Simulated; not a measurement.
# N_F in BaMgF4 (Cmc2_1), charge −2

Aim: the structure, spin and electronic states of N_F in BaMgF4 (Cmc2_1) with charge −2. The model is a cell of 48 host atoms with 1 F taken out and 1 N put in.

Calculated with an electronic-structure code; plane-wave PAW DFT, PBEsol; relaxation and single points of a defect supercell at fixed charge in a uniform background.

**1. Starting point**

The cell holds 48 atoms: 8 Ba, 8 Mg, 31 F and 1 N. Cell: a = 8.183 Å, b = 11.644 Å, c = 7.564 Å, α = 90.0°, β = 105.7°, γ = 90.0°. It derives from BaMgF4 (space group Cmc2_1). Nearest the centre at fractional (0.582, 0.540, 0.327): N48 at 0.00 Å, Mg27 at 1.95 Å, Ba14 at 2.60 Å, Ba38 at 2.60 Å, F31 at 2.73 Å, F9 at 2.85 Å, F20 at 2.89 Å, F44 at 2.89 Å. The cell carries charge −2.

As a file:

```xyz
48
Lattice="8.1833 0.0000 0.0000 0.0000 0.0000 -11.6445 -2.0458 7.2825 0.0000" Properties=species:S:1:pos:R:3 pbc="T T T"
Ba    0.0000    5.0877   -4.9705
Ba    2.0458    2.1948   -2.0594
Mg    0.0000    1.2302   -4.7170
Mg    2.0458    6.0524   -1.8058
F     2.0458    1.1521   -4.6363
F     0.0000    6.1305   -1.7252
F     0.0000    2.8730   -3.6023
F     2.0458    4.4095   -0.6911
F     2.0458    6.8683   -5.7725
F     0.0000    0.4142   -2.8614
F     2.0458    4.8987   -3.3779
F     0.0000    2.3838   -0.4668
Ba    0.0000    5.0877  -10.7927
Ba    2.0458    2.1948   -7.8816
Mg    0.0000    1.2302  -10.5392
Mg    2.0458    6.0524   -7.6281
F     2.0458    1.1521  -10.4586
F     0.0000    6.1305   -7.5474
F     0.0000    2.8730   -9.4245
F     2.0458    4.4095   -6.5134
F     2.0458    6.8683  -11.5947
F     0.0000    0.4142   -8.6836
F     2.0458    4.8987   -9.2001
F     0.0000    2.3838   -6.2890
Ba    4.0916    5.0877   -4.9705
Ba    6.1374    2.1948   -2.0594
Mg    4.0916    1.2302   -4.7170
Mg    6.1374    6.0524   -1.8058
F     6.1374    1.1521   -4.6363
F     4.0916    6.1305   -1.7252
F     4.0916    2.8730   -3.6023
F     6.1374    4.4095   -0.6911
F     6.1374    6.8683   -5.7725
F     4.0916    0.4142   -2.8614
F     6.1374    4.8987   -3.3779
F     4.0916    2.3838   -0.4668
Ba    4.0916    5.0877  -10.7927
Ba    6.1374    2.1948   -7.8816
Mg    4.0916    1.2302  -10.5392
Mg    6.1374    6.0524   -7.6281
F     6.1374    1.1521  -10.4586
F     4.0916    6.1305   -7.5474
F     4.0916    2.8730   -9.4245
F     6.1374    4.4095   -6.5134
F     6.1374    6.8683  -11.5947
F     4.0916    0.4142   -8.6836
F     6.1374    4.8987   -9.2001
N     4.0916    2.3838   -6.2890
```

Screening for the image-charge correction: ε∞ = (2.39, 2.29, 2.36), ε0 = (8.30, 18.84, 8.73), computed on the host (DFPT, PBEsol).

The cell's shortest repeat is 7.6 Å.

**2. Relaxing the atoms, PBEsol**

Each atom starts 0.03 Å or so off its site in a random direction. Forces are taken at one point at (¼, ¼, ¼). The cell holds 2 electrons more than the neutral one, with a uniform background that keeps it neutral on the whole.

Input file qm2.relax/input.yaml:

```yaml
crystal:
  lattice:
    - [4.09162614, 0.0, 0.0]
    - [0.0, 0.0, -5.82223004]
    - [-2.04581307, 7.28253357, 0.0]
  atoms:
    - { symbol: Ba, position: [0.34931166, 0.8537078, 0.69862332] }
    - { symbol: Ba, position: [0.65068834, 0.3537078, 0.30137668] }
    - { symbol: Mg, position: [0.08446045, 0.81016459, 0.1689209] }
    - { symbol: Mg, position: [0.91553955, 0.31016459, 0.8310791] }
    - { symbol: F, position: [0.57909845, 0.79631441, 0.15819691] }
    - { symbol: F, position: [0.42090155, 0.29631441, 0.84180309] }
    - { symbol: F, position: [0.19725258, 0.61870675, 0.39450515] }
    - { symbol: F, position: [0.80274742, 0.11870675, 0.60549485] }
    - { symbol: F, position: [0.97156269, 0.99145506, 0.94312539] }
    - { symbol: F, position: [0.02843731, 0.49145506, 0.05687461] }
    - { symbol: F, position: [0.83633294, 0.58017139, 0.67266589] }
    - { symbol: F, position: [0.16366706, 0.08017139, 0.32733411] }
  supercell: [2, 2, 1]
  defects: [{ substitution: { at: 47, symbol: "N" } }]
total_charge: -2
basis:
  ecutwfc: 420
  xc_grid: 2
hamiltonian:
  xc: pbesol
kpoints:
  mp_grid: { grid: [1, 1, 1], shift: [0.25, 0.25, 0.25] }
scf:
  occupations: { method: fixed }
  max_iter: 80
output:
  forces: true
  charged_corrections: { epsilon: [2.39, 2.29, 2.36], static_epsilon: [8.3, 18.84, 8.73] }
relax:
  f_tol: 0.03
  max_steps: 80
  random_displacement: { amplitude: 0.03, seed: 32 }
checkpoint:
  write: "../qm2.relax.run"
  compress: false
  write_wavefunctions: true
  write_every: 100000
```

Started as:

```console
> dft run input.yaml --threads 4 --pin off --max-ram 6594MiB --backend cpu --events-out ev --progress --plain --runs-dir out
```

Numbers of over 12 decimals in the logs are rounded to 6 here.

The program printed:

```text
[... repeated set-up lines and file paths are left out, and long positions are rounded to six places ...]
Engine: dft, aarch64-unknown-linux-gnu
Pseudopotentials: kind: paw
Pseudopotential: Ba, paw, valence charge 10, recommended cutoff 420 eV (normal), Ba.paw
Pseudopotential: Mg, paw, valence charge 10, recommended cutoff 420 eV (normal), Mg.paw
Pseudopotential: F, paw, valence charge 7, recommended cutoff 420 eV (normal), F.paw
Pseudopotential: N, paw, valence charge 5, recommended cutoff 420 eV (normal), N.paw
Functional definition: PBEsol
  exchange = pbesol_x
  correlation = pbesol_c
Crystal: 48 atoms, lattice volume = 693.949 Å³
Basis set: ecut = 420 eV, 13585 PW (Γ), exchange–correlation on 120×160×108 points (8 copies of the dense FFT grid, shifted against one another)
Bands: 240, of which v1, the nominal top of the filled ones, is band 192 counted from 1 (191 counted from 0)
Symmetry: 1 space group operations
k-points: 1
Non-local potential: Ba, projectors of the file, l = 0: 3, l = 1: 2, l = 2: 2, l = 3: 2
Non-local potential: Mg, projectors of the file, l = 0: 3, l = 1: 2, l = 2: 1
Non-local potential: F, projectors of the file, l = 0: 2, l = 1: 2, l = 2: 1
Non-local potential: N, projectors of the file, l = 0: 2, l = 1: 2, l = 2: 1
PAW form: soft (Blöchl's): semilocal exchange-correlation on the pseudo side does not see the compensation charge
PAW frozen core: Ba, regenerated for the run's functional, and the local potential with it (the file was generated under x = pbe(κ = 0.804, μ = 0.219515), c = pbe(β = 0.066725))
PAW frozen core: Mg, regenerated for the run's functional, and the local potential with it (the file was generated under x = pbe(κ = 0.804, μ = 0.219515), c = pbe(β = 0.066725))
PAW frozen core: F, regenerated for the run's functional, and the local potential with it (the file was generated under x = pbe(κ = 0.804, μ = 0.219515), c = pbe(β = 0.066725))
PAW frozen core: N, regenerated for the run's functional, and the local potential with it (the file was generated under x = pbe(κ = 0.804, μ = 0.219515), c = pbe(β = 0.066725))
PAW one-centre angular grid: Ba, 194 points (default); XC on 64 Gauss nodes
PAW one-centre angular grid: Mg, 110 points (default); XC on 64 Gauss nodes
PAW one-centre angular grid: F, 110 points (default); XC on 64 Gauss nodes
PAW one-centre angular grid: N, 110 points (default); XC on 64 Gauss nodes
Initial density: superposition of atomic densities (neutral atoms scaled as one to the charged cell's electrons: chi_scale 0, normalization atom), corrected by the library's trained network
Initial wavefunctions: pseudopotential atomic-orbital guess
Functional: x = pbesol(κ = 0.804, μ = 0.123457), c = pbesol(β = 0.046)
SCF iter   1: F=—  HF=-87459.067870 eV  |F-HF|=—  |Δ(HF+E_count)|=         —  Δρ=3.80e-2  dr2=1.48e1  ethr=1.77e-3  ⟨swp⟩=6.0  Hψ=731  notcnv=0  defer=45
preconditioner: auto → Resta (q_TF=auto, 2.472 Å⁻¹)  ε∞=3.4  [insulator: Δε(μ)=4.212 eV  Ē_g=15.731 eV  n_scr=174 (ndim 8)  ℏωp=24.6 eV  f_vac=0.080  ε∞_Penn≈3.4]
SCF iter   2: F=—  HF=-87455.525987 eV  |F-HF|=—  |Δ(HF+E_count)|=    3.54e0  Δρ=1.75e-2  dr2=2.13e0  ethr=1.77e-3  ⟨swp⟩=4.0  Hψ=502  notcnv=0  defer=45
SCF iter   3: F=—  HF=-87455.088969 eV  |F-HF|=—  |Δ(HF+E_count)|=   4.37e-1  Δρ=5.63e-3  dr2=8.78e-1  ethr=5.54e-4  ⟨swp⟩=2.0  Hψ=369  notcnv=0  defer=43
SCF iter   4: F=—  HF=-87454.945509 eV  |F-HF|=—  |Δ(HF+E_count)|=   1.43e-1  Δρ=9.13e-3  dr2=5.50e-1  ethr=2.29e-4  ⟨swp⟩=3.0  Hψ=355  notcnv=0  defer=46
SCF iter   5: F=—  HF=-87454.831073 eV  |F-HF|=—  |Δ(HF+E_count)|=   1.14e-1  Δρ=3.04e-3  dr2=1.08e-1  ethr=1.43e-4  ⟨swp⟩=2.0  Hψ=354  notcnv=0  defer=46
SCF iter   6: F=—  HF=-87454.832993 eV  |F-HF|=—  |Δ(HF+E_count)|=   1.92e-3  Δρ=1.87e-3  dr2=7.80e-2  ethr=2.82e-5  ⟨swp⟩=3.0  Hψ=367  notcnv=0  defer=46
SCF iter   7: F=—  HF=-87454.823437 eV  |F-HF|=—  |Δ(HF+E_count)|=   9.56e-3  Δρ=9.32e-4  dr2=1.93e-2  ethr=2.03e-5  ⟨swp⟩=2.0  Hψ=259  notcnv=0  defer=46
SCF iter   8: F=—  HF=-87454.820383 eV  |F-HF|=—  |Δ(HF+E_count)|=   3.05e-3  Δρ=2.51e-4  dr2=1.05e-3  ethr=5.03e-6  ⟨swp⟩=2.0  Hψ=204  notcnv=0  defer=46
SCF iter   9: F=—  HF=-87454.820269 eV  |F-HF|=—  |Δ(HF+E_count)|=   1.14e-4  Δρ=3.29e-5  dr2=8.56e-6  ethr=2.74e-7  ⟨swp⟩=3.0  Hψ=232  notcnv=0  defer=46
SCF iter  10: F=-87454.820270 eV  HF=-87454.820277 eV  |F-HF|=7.43e-6  |Δ(HF+E_count)|=   8.20e-6  Δρ=2.87e-5  dr2=9.18e-6  ethr=2.23e-9  ⟨swp⟩=5.0  Hψ=727  notcnv=0
SCF 1 converged in 10 iterations: F = -87454.820270 eV  dr2 = 9.18e-6
  greatest PAW one-centre occupation: 1.000 electrons in one spin orbital (limit 2), on the Mg atom at site 14 (counted from 0), in its partial waves of l = 0
relax step   1: F+E_penalty+E_count = -87454.82026980 eV  Δ(F+E_penalty+E_count) = +0.000e0 eV  max|allowed force component| = 2.224e0 eV/Å  Δτ_max = 0.0000 Å  (10 SCF iters, dr2 threshold 2.25e-5 eV, accepted)
[... the SCF cycles and remarks between the steps are left out from here to the last step ...]
relax step   2: F+E_penalty+E_count = -87456.69594497 eV  Δ(F+E_penalty+E_count) = -1.876e0 eV  max|allowed force component| = 1.221e0 eV/Å  Δτ_max = 0.1950 Å  (7 SCF iters, dr2 threshold 1.00e-4 eV, accepted)
relax step   3: F+E_penalty+E_count = -87457.32424679 eV  Δ(F+E_penalty+E_count) = -6.283e-1 eV  max|allowed force component| = 4.631e-1 eV/Å  Δτ_max = 0.1950 Å  (6 SCF iters, dr2 threshold 9.31e-5 eV, accepted)
relax step   4: F+E_penalty+E_count = -87457.57236439 eV  Δ(F+E_penalty+E_count) = -2.481e-1 eV  max|allowed force component| = 1.500e-1 eV/Å  Δτ_max = 0.2000 Å  (7 SCF iters, dr2 threshold 3.09e-5 eV, accepted)
relax step   5: F+E_penalty+E_count = -87457.60860382 eV  Δ(F+E_penalty+E_count) = -3.624e-2 eV  max|allowed force component| = 2.272e-1 eV/Å  Δτ_max = 0.2000 Å  (8 SCF iters, dr2 threshold 2.36e-6 eV, accepted)
relax step   6: F+E_penalty+E_count = -87457.64735745 eV  Δ(F+E_penalty+E_count) = -3.875e-2 eV  max|allowed force component| = 7.185e-2 eV/Å  Δτ_max = 0.0699 Å  (7 SCF iters, dr2 threshold 5.41e-6 eV, accepted)
relax step   7: F+E_penalty+E_count = -87457.65126751 eV  Δ(F+E_penalty+E_count) = -3.910e-3 eV  max|allowed force component| = 3.096e-2 eV/Å  Δτ_max = 0.0241 Å  (7 SCF iters, accepted)
SCF iter   1: F=—  HF=-87457.653080 eV  |F-HF|=—  |Δ(HF+E_count)|=         —  Δρ=6.99e-4  dr2=2.63e-3  ethr=6.52e-6  ⟨swp⟩=5.0  Hψ=460  notcnv=0  defer=46
SCF iter   2: F=—  HF=-87457.652397 eV  |F-HF|=—  |Δ(HF+E_count)|=   6.83e-4  Δρ=3.33e-4  dr2=6.52e-4  ethr=6.86e-7  ⟨swp⟩=2.0  Hψ=259  notcnv=0  defer=46
SCF iter   3: F=—  HF=-87457.652223 eV  |F-HF|=—  |Δ(HF+E_count)|=   1.74e-4  Δρ=8.73e-5  dr2=5.62e-5  ethr=1.70e-7  ⟨swp⟩=2.0  Hψ=367  notcnv=0  defer=39
SCF iter   4: F=—  HF=-87457.651928 eV  |F-HF|=—  |Δ(HF+E_count)|=   2.94e-4  Δρ=3.83e-5  dr2=1.15e-5  ethr=1.46e-8  ⟨swp⟩=3.0  Hψ=380  notcnv=0  defer=39
SCF iter   5: F=—  HF=-87457.651928 eV  |F-HF|=—  |Δ(HF+E_count)|=   5.85e-7  Δρ=1.74e-5  dr2=1.63e-6  ethr=3.00e-9  ⟨swp⟩=2.0  Hψ=322  notcnv=0  defer=39
SCF iter   6: F=—  HF=-87457.651928 eV  |F-HF|=—  |Δ(HF+E_count)|=   6.48e-8  Δρ=4.53e-6  dr2=1.91e-7  ethr=4.26e-10  ⟨swp⟩=2.0  Hψ=343  notcnv=0  defer=39
SCF iter   7: F=-87457.651928 eV  HF=-87457.651928 eV  |F-HF|=1.15e-8  |Δ(HF+E_count)|=   6.34e-8  Δρ=1.09e-6  dr2=1.01e-8  ethr=2.60e-11  ⟨swp⟩=4.0  Hψ=820  notcnv=0
SCF 8 converged in 7 iterations: F = -87457.651928 eV  dr2 = 1.01e-8
relax step   8: F+E_penalty+E_count = -87457.65192772 eV  Δ(F+E_penalty+E_count) = -6.602e-4 eV  max|allowed force component| = 3.817e-3 eV/Å  Δτ_max = 0.0081 Å  (7 SCF iters, accepted)
NSCF: frozen V_eff on 1 k-points
the band table was solved once a step of the walk had ended and its energy, with any forces and stress, was formed, with the checks that follow a solve (1106 applications of the Hamiltonian). They found nothing against the state; [...]
SCF converged after 7 iterations
Free energy (F): -87457.651928 eV
Harris-Foulkes:  -87457.651928 eV  (|F-HF|=1.15e-8)
Internal energy: -87457.651928 eV  (E = F + TS)
E sigma→0 (E₀):  -87457.651928 eV
Fermi energy:    8.172889 eV
--- Per-component energies (eV) ---
  E_band       = -3795.898886
  E_kinetic    = 8550.998962
  E_local      = -34969.630403  (includes V_loc(G=0)·N_el)
  E_nonlocal   = 3570.454455
  E_hartree    = 13140.865740
  E_xc         = -4106.529457
  E_vxc        = -4661.139234  (∫ρ·V_xc dr)
  E_paw        = -49501.698939  (= ΣΔE_a)
  E_vpaw       = -2568.377168  (= ΣTr[D̂ρ^β])
  E_aug_tail   = 0.063278  (compensation charges beyond the density's cutoff)
  E_ewald      = -24145.201748
  E_core_change = 3.026184  (= ΣΔE_core)
  E_smearing   = -0.000000  (= −TS)
  E_closure    = -0.000000  (closes the sum)
  E_deformation_potential = -30.174657  (in the stress; not in F)
  Σ components = -87457.651928   (vs F -87457.651928, Δ=0.00e0)
--- Forces (eV/Å), atoms counted from 1 ---
  atom   1  Ba     0.00019329    -0.00043063     0.00095586
  atom   2  Ba     0.00101997     0.00171088     0.00100752
  [... 2 atoms left out ...]
  atom   5  F     -0.00030403    -0.00060371    -0.00047185
  [... 3 atoms left out ...]
  atom   9  F      0.00028932     0.00145934     0.00009942
  [... 4 atoms left out ...]
  atom  14  Ba    -0.00055038     0.00217322     0.00068665
  [... 5 atoms left out ...]
  atom  20  F      0.00120131     0.00015097     0.00061961
  [... 6 atoms left out ...]
  atom  27  Mg     0.00077158     0.00170490     0.00033081
  [... 1 atom left out ...]
  atom  29  F     -0.00023268    -0.00052007    -0.00088929
  [... 1 atom left out ...]
  atom  31  F     -0.00013999    -0.00205033    -0.00043622
  [... 6 atoms left out ...]
  atom  38  Ba    -0.00217865     0.00090320     0.00232071
  [... 5 atoms left out ...]
  atom  44  F      0.00136920     0.00115501     0.00049098
  [... 3 atoms left out ...]
  atom  48  N     -0.00100042    -0.00008968     0.00158893
  max |Σ_I F_I| component: 5.33e-5 eV/Å
--- Charged-cell corrections in eV (Makov–Payne, q = -2.000 e, ε = [8.300, 18.840, 8.730]) ---
  F (periodic)     = -87457.651928  (uncorrected; the corrections below are reported, never added to it)
  E_corr1          = +0.687303  (monopole, q²α_M/2ε̄L, of the cell on which ε is isotropic)
  F Makov-Payne    = -87456.964625  (F + E_corr1; no measured alignment; for a localised charge, not one spread in a band: unchecked)
  no potential alignment in this run, which stands beside a crystal: run the host's input off dft write-host-input, and read the two finished runs by dft place-levels (neither reads a slab, a wire or a sheet, whose cell leaves a vacuum)
--- Band table (eV) ---
  k-point 0: bands = ["-67.3096", "-67.2859", "-67.1914", "-67.1736", [... 232 left out ...] "14.9477", "15.1610", "15.2621", "15.3644"]
--- Relaxed structure (8 steps of the walk, 8 accepted, 0 SCFs on fresh bases) ---
  F+E_penalty+E_count = -87457.65192772 eV   max|allowed force component| = 3.817e-3 eV/Å
  atoms:
    - { symbol: Ba, position: [0.185730, 0.410065, 0.734608] }
    - { symbol: Ba, position: [0.326257, 0.183165, 0.303869] }
    [... 2 atoms left out ...]
    - { symbol: F, position: [0.271680, 0.389692, 0.127289] }
    [... 3 atoms left out ...]
    - { symbol: F, position: [0.496849, 0.489960, 0.933089] }
    [... 4 atoms left out ...]
    - { symbol: Ba, position: [0.338503, 0.666295, 0.305677] }
    [... 5 atoms left out ...]
    - { symbol: F, position: [0.362349, 0.562840, 0.618549] }
    [... 6 atoms left out ...]
    - { symbol: Mg, position: [0.554855, 0.414969, 0.176083] }
    [... 1 atom left out ...]
    - { symbol: F, position: [0.793074, 0.378418, 0.152198] }
    [... 1 atom left out ...]
    - { symbol: F, position: [0.601833, 0.293712, 0.380970] }
    [... 6 atoms left out ...]
    - { symbol: Ba, position: [0.817789, 0.671005, 0.318777] }
    [... 5 atoms left out ...]
    - { symbol: F, position: [0.947672, 0.560912, 0.621864] }
    [... 3 atoms left out ...]
    - { symbol: N, position: [0.587928, 0.546708, 0.347764] }
```

Elapsed: 71 s, on 4 threads of Arm Neoverse V1, shared host; peak memory 1.3 GiB.

Relaxation path:

```
step  energy less that of the first step (eV)  largest force component (eV/Å)
   1                                   0.0000                          2.2236
   2                                  -1.8757                          1.2207
   3                                  -2.5040                          0.4631
   4                                  -2.7521                          0.1500
   5                                  -2.7883                          0.2272
   6                                  -2.8271                          0.0719
   7                                  -2.8310                          0.0310
   8                                  -2.8317                          0.0038
```

The atoms that moved most (Å, from the sites as typed, ahead of the random displacement, the mean shift of all atoms taken out):

```
atom      dx      dy      dz  length
Ba25   0.003  -0.400  -0.229   0.461
 F18   0.002   0.405   0.016   0.406
 F44   0.345   0.125  -0.019   0.367
Ba37  -0.005   0.285   0.226   0.364
 F20  -0.347   0.101  -0.042   0.363
 Ba1   0.016   0.268   0.194   0.331
 F41   0.006  -0.043  -0.302   0.305
  F5  -0.084  -0.219   0.098   0.254
```

The largest force component ends at 0.0038 eV/Å, within the tolerance of 0.03 eV/Å. The energy fell by 2.83 eV, counted from the randomly displaced start.

Neighbours of N48 at the end:

```
atom  distance (Å)
Mg27         1.981
Ba14         2.420
Ba38         2.430
Ba25         2.446
 F31         2.956
  F9         3.093
 F20         3.112
 F44         3.113
```

(Part 1 of 2 ends here.)

[Logs are printed without paths, hosts, clocks, repeated set-up lines and the standing remarks that a program may print on its own settings, such as how far it seeks lower states.]

[Hosts, paths, dates, database ids (printed as entryN), source tags and the programs' standing remarks are cut or masked in the printed files.]

[A defect's name tells the site on which it was built; relaxed atoms can leave that site.]

[For some hosts the program warned that the k-mesh of the response run may be too coarse for force constants and the static dielectric constant; such warnings are not shown here.]
